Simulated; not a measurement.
# EuSn3: which magnetic order is lowest, part 2 of 2

Does EuSn3 prefer parallel or opposed moments?

Plane-wave spin-polarised DFT; first run at PBE with U = 6 eV on Eu f; each input names its own settings.

So far, largest site moment (μB): step 2 (order 1, typed as ferro +) 6.92; step 3 (start 2: antiferro q=(1/2,1/2,1/2) +−) 6.93.

In doubt: couplings from runs with rigid moments are approximate, which bears on exchange couplings and what follows from them.

### 4. Order 3, typed as antiferro q=(0,0,1/2) +−

Level of this step: PBE with U = 6 eV on Eu f; plane-wave spin-polarised DFT, collinear, default PAW files, self-consistent single point.

The density is converged from the given moments; the state reached depends on that start.

This order needs a doubled cell of 8 atoms.

This run holds the same structure in another cell (a 9.529 → 4.764 Å, b 6.738 → 4.764 Å, c 6.738 → 9.529 Å, α 60.0 → 90.0°, β 45.0 → 90.0°, γ 45.0 → 90.0°).

Contents of input.yaml:

```yaml
crystal:
  lattice:
    - [4.7644144033, 0.0, 0.0]
    - [0.0, 4.7644144033, 0.0]
    - [0.0, 0.0, 9.5288288066]
  atoms:
    - { symbol: Eu, position: [0.0, 0.0, 0.0], spin: 7.0 }
    - { symbol: Eu, position: [0.0, 0.0, 0.5], spin: -7.0 }
    - { symbol: Sn, position: [0.0, 0.5, 0.25] }
    - { symbol: Sn, position: [0.0, 0.5, 0.75] }
    - { symbol: Sn, position: [0.5, 0.5, 0.0] }
    - { symbol: Sn, position: [0.5, 0.5, 0.5] }
    - { symbol: Sn, position: [0.5, 0.0, 0.25] }
    - { symbol: Sn, position: [0.5, 0.0, 0.75] }
magnetization:
  spin_polarized: true
kpoints:
  mp_grid: { grid: [8, 8, 4] }
hamiltonian:
  xc: pbe
  hubbard: { sites: [{ species: Eu, l: f, u_eff: 6.0 }] }
scf:
  occupations: { method: fermi_dirac, width: 0.15 }
  lower_state_search: "off"
checkpoint:
  write: ground.run
  compress: false
  write_wavefunctions: false
  write_every: 100000
```

Launch:

```console
$ dft run input.yaml --threads 2 --pin off --max-ram 5120MiB --backend cpu --events-out ev --progress --plain --runs-dir out
```

Numbers of over 12 decimals in the logs are rounded to 6 here.

Output:

```text
[...]
Crystal: 8 atoms, lattice volume = 216.301 Å³
Basis set: ecut = 420 eV, 4207 PW (Γ)
Bands: 80, of which v1, the nominal top of the filled ones, is band 59 counted from 1 (58 counted from 0)
Symmetry: 16 space group operations
[...]
k-points: 45 of 256
[...]
Starting moments: Σ|m| = 14 μB on 2 of 8 sites
[...]
k-point 1 ↑: bands = [... 55 lower, 9.9941, 10.8549, 11.5093, 12.2168, 12.2168, 12.9175, 13.2657, 13.2657, ... 19 higher]
  k-point 2 ↑: bands = [... 55 lower, 10.4618, 10.7549, 11.5421, 11.9288, 12.4634, 12.4634, 12.7344, 12.7344, ... 19 higher]
  k-point 44 ↓: bands = [... 55 lower, 9.7501, 9.8687, 9.8726, 9.8726, 14.4961, 14.6506, 14.6506, 14.9979, ... 19 higher]
Occupation matrices written to <dir>
[key lines of the parts left out:]
SCF converged after 19 iterations (16 of them on 80 bands)
Magnetization: 0.0000 μB (59.0000 up, 59.0000 down)
Free energy (F): -53681.513545 eV
Fermi energy:    11.846097 eV
```

It took 2 min on 2 threads of Arm Neoverse N1, shared host; peak memory 1.4 GiB; 3.9 min of CPU time.

Site moment by atom:

```csv
atom,site moment (μB)
Eu1,6.94
Eu2,-6.94
Sn3,0.00
Sn4,0.00
Sn5,0.00
Sn6,0.00
Sn7,0.00
Sn8,0.00
```

The run ends antiferromagnetic, with moments up to 6.94 μB, 3.61 meV an atom below the first run in free energy.

### 5. Start 4: antiferro q=(0,1/2,1/2) +−

The cell is doubled to 8 atoms to hold this order.

This run holds the same structure in another cell (b 4.764 → 9.529 Å, c 9.529 → 6.738 Å, α 90.0 → 45.0°).

input.yaml, the sections that differ from step 4:

```yaml
crystal:
  lattice:
    - [4.7644144033, 0.0, 0.0]
    - [0.0, 9.5288288066, 0.0]
    - [0.0, 4.7644144033, 4.7644144033]
  atoms:
    - { symbol: Eu, position: [0.0, 0.0, 0.0], spin: 7.0 }
    - { symbol: Eu, position: [0.0, 0.5, 0.0], spin: -7.0 }
    - { symbol: Sn, position: [0.0, 0.0, 0.5] }
    - { symbol: Sn, position: [0.0, 0.5, 0.5] }
    - { symbol: Sn, position: [0.5, 0.25, 0.0] }
    - { symbol: Sn, position: [0.5, 0.75, 0.0] }
    - { symbol: Sn, position: [0.5, 0.75, 0.5] }
    - { symbol: Sn, position: [0.5, 0.25, 0.5] }
kpoints:
  mp_grid: { grid: [8, 4, 8] }
# magnetization, hamiltonian, scf, checkpoint: as in step 4
```

Output:

```text
[...]
Crystal: 8 atoms, lattice volume = 216.301 Å³
Basis set: ecut = 420 eV, 4199 PW (Γ)
Bands: 80, of which v1, the nominal top of the filled ones, is band 59 counted from 1 (58 counted from 0)
Symmetry: 16 space group operations
[...]
k-points: 45 of 256
[...]
Starting moments: Σ|m| = 14 μB on 2 of 8 sites
[...]
k-point 1 ↑: bands = [... 55 lower, 10.5418, 11.0472, 11.0757, 12.4681, 12.5659, 12.8944, 12.9538, 13.2523, ... 19 higher]
  k-point 2 ↑: bands = [... 55 lower, 10.6063, 10.7008, 11.3982, 11.7329, 11.8910, 12.5972, 12.6168, 13.0716, ... 19 higher]
  k-point 44 ↓: bands = [... 55 lower, 9.7605, 9.9544, 10.8716, 11.0138, 12.9110, 13.1464, 13.9168, 14.2762, ... 19 higher]
Occupation matrices written to <dir>
[key lines of the parts left out:]
SCF converged after 20 iterations (17 of them on 80 bands)
Magnetization: 0.0000 μB (59.0000 up, 59.0000 down)
Free energy (F): -53681.507700 eV
Fermi energy:    11.849014 eV
```

The job ended after 2.4 min (2 threads; peak memory 1.5 GiB).

The run ends antiferromagnetic, with moments up to 6.94 μB, 2.88 meV an atom below the first run in free energy.

### 6. Energies of the orders

Lowest of the starts tried; no proof of the ground state. Ranking, by row:

```csv
typed order,final state,order kept,energy over the lowest (meV an atom),energy (meV a magnetic atom),largest moment (μB),net moment (μB a cell),atoms
"antiferro q=(0,0,1/2) +-",antiferromagnetic,yes,0,0,6.943,0,8
"antiferro q=(0,1/2,1/2) +-",antiferromagnetic,yes,0.731,2.922,6.942,0,8
"antiferro q=(1/2,1/2,1/2) +-",antiferromagnetic,yes,2.409,9.638,6.933,0,8
ferro +,ferromagnetic,yes,3.611,14.44,6.919,7.031,4
```

### 7. Against a Heisenberg model

Couplings from a run on the lowest state (rigid moments), the nearest shells, then any above a tenth of the largest J:

```csv
pair,distance (Å),mean J (meV),range within the shell (meV)
Eu–Eu,4.76,-0.0197,0.070
Eu–Eu,6.74,-0.516,0.025
Eu–Eu,8.25,-0.171,0
Eu–Eu,9.53,-0.0178,0
```

With E = −Σ J e·e over ordered pairs, summed pair by pair out to 10.65 Å, the orders cost (meV a magnetic atom):

```csv
typed order,self-consistent,from the couplings
"antiferro q=(0,0,1/2) +-",0.0,0.0
"antiferro q=(0,1/2,1/2) +-",2.9,2.7
"antiferro q=(1/2,1/2,1/2) +-",9.6,7.9
ferro +,14.4,11.7
```

### 8. Outcome

```
lowest state found                : antiferromagnetic (typed antiferro q=(0,0,1/2) +−)
largest site moment in that state : 6.94 μB
net moment a cell in that state   : 0 μB
next state                        : antiferromagnetic, 2.92 meV a magnetic atom higher
```

What this shows: Of the runs that finished, the antiferromagnetic state from the start «antiferro q=(0,0,1/2) +−» lies lowest, with moments up to 6.94 μB, 2.9 meV a magnetic atom below the next, another antiferromagnetic state. The moments on Eu change by no more than 1 % between the orders, so they keep their size. The couplings rank the orders as the self-consistent runs do; the largest miss is 2.77 meV, on an order at 14.4 meV.

To bear in mind: Only free energies at a smearing of 0.15 eV are compared; with states at the Fermi level the differences shift at zero width. Only 4 distinct end states were reached, which is no proof of the ground state: further patterns and wavevectors are not in the ranking. The cell is a computed entry of a database, at its computed volume; whether it is the phase that this substance takes at low temperature was not checked, so the results belong to this structure alone. The program's own search for lower states was off in the run that this rests on. The 4f shell is half filled, so it carries no orbital moment to first order.

[Logs and program files are shortened in this print: banners, set-up blocks, solver, clock and traceback lines can be left out without a mark of their own.]

[Logs are printed without paths, hosts, clocks, repeated set-up lines and the standing remarks that a program may print on its own settings, such as how far it seeks lower states.]

[Hosts, paths, dates, database ids (printed as entryN), source tags and the programs' standing remarks are cut or masked in the printed files.]

[Where a cell is said to come from a database of computed structures, the database is the Materials Project.]
